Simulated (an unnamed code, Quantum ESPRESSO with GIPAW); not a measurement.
# From a field gradient to a quadrupolar line: 75As in BAsO4

A plane-wave PAW calculation (PBEsol, the unnamed code) gives this electric field gradient, in 10²¹ V/m² and Cartesian axes, at one As site of BAsO4 (atom 1; AsO4; site symmetry -4):

```
      0.2186        0.0000        0.0000
      0.0000        0.2186        0.0000
      0.0000        0.0000       -0.4373
```

75As has spin 3/2, Q = 0.311 barn and |γ|/2π = 7.3150 MHz/T. The cell is the I-4 form of a database entry, atoms relaxed, static and at 0 K. 

**Task.** Find C_Q, η_Q and ν_Q, and the shift and width of the central transition under fast MAS at 16.4 T and 20 T.

1. The tensor is symmetric and traceless. Its eigenvalues, ordered by size, are V_xx = 0.2186, V_yy = 0.2186 and V_zz = -0.4373.

2. η_Q = (V_xx − V_yy)/V_zz = 0.000.

3. C_Q = eQV_zz/h. One unit of 10²¹ V/m² with one barn gives 24.18 MHz, so C_Q = 24.18 × 0.311 × −0.4373 = -3.288 MHz. A spectrum shows its size, not its sign.

4. ν_Q = 3C_Q/[2I(2I−1)] = 1.644 MHz in size, and P_Q = |C_Q|√(1 + η²/3) = 3.288 MHz.

5. The resonances lie at ν0 = 119.97 and 146.30 MHz, so ν_Q/ν0 is 0.014 at most and second order holds. The centre of gravity moves by δ_Q = −(3/40)(P_Q/ν0)² F × 10⁶ ppm, with F = [I(I+1) − 3/4]/[I²(2I−1)²] = 0.3333: -18.8 ppm at 16.4 T and -12.6 ppm at 20 T.

6. Summing the second-order term over orientations gives a full width of 40.2 ppm (4.8 kHz) and 27.1 ppm (4.0 kHz). In ppm both fall as 1/B²: (16.4/20)² = 0.672. The spinning rate must pass the static width for this shape to show cleanly.

Measured cost: 1.3 s on 4 threads of Intel Xeon Platinum 8488C (Sapphire Rapids), shared host (unnamed code, SCF and fields at the nuclei, PBEsol, BAsO4, 6 atoms, k-mesh 6×6×6, cutoff 420 eV).

[Banner, clock, file and message-heading lines were taken out of the pw.x and gipaw.x logs.]

[Logs are printed without paths, hosts, clocks, repeated set-up lines and the standing remarks that a program may print on its own settings, such as how far it seeks lower states.]

[Hosts, paths, dates, database ids (printed as entryN), source tags and the programs' standing remarks are cut or masked in the printed files.]

[This study's Quantum ESPRESSO runs used a patched development version (8.0dev).]
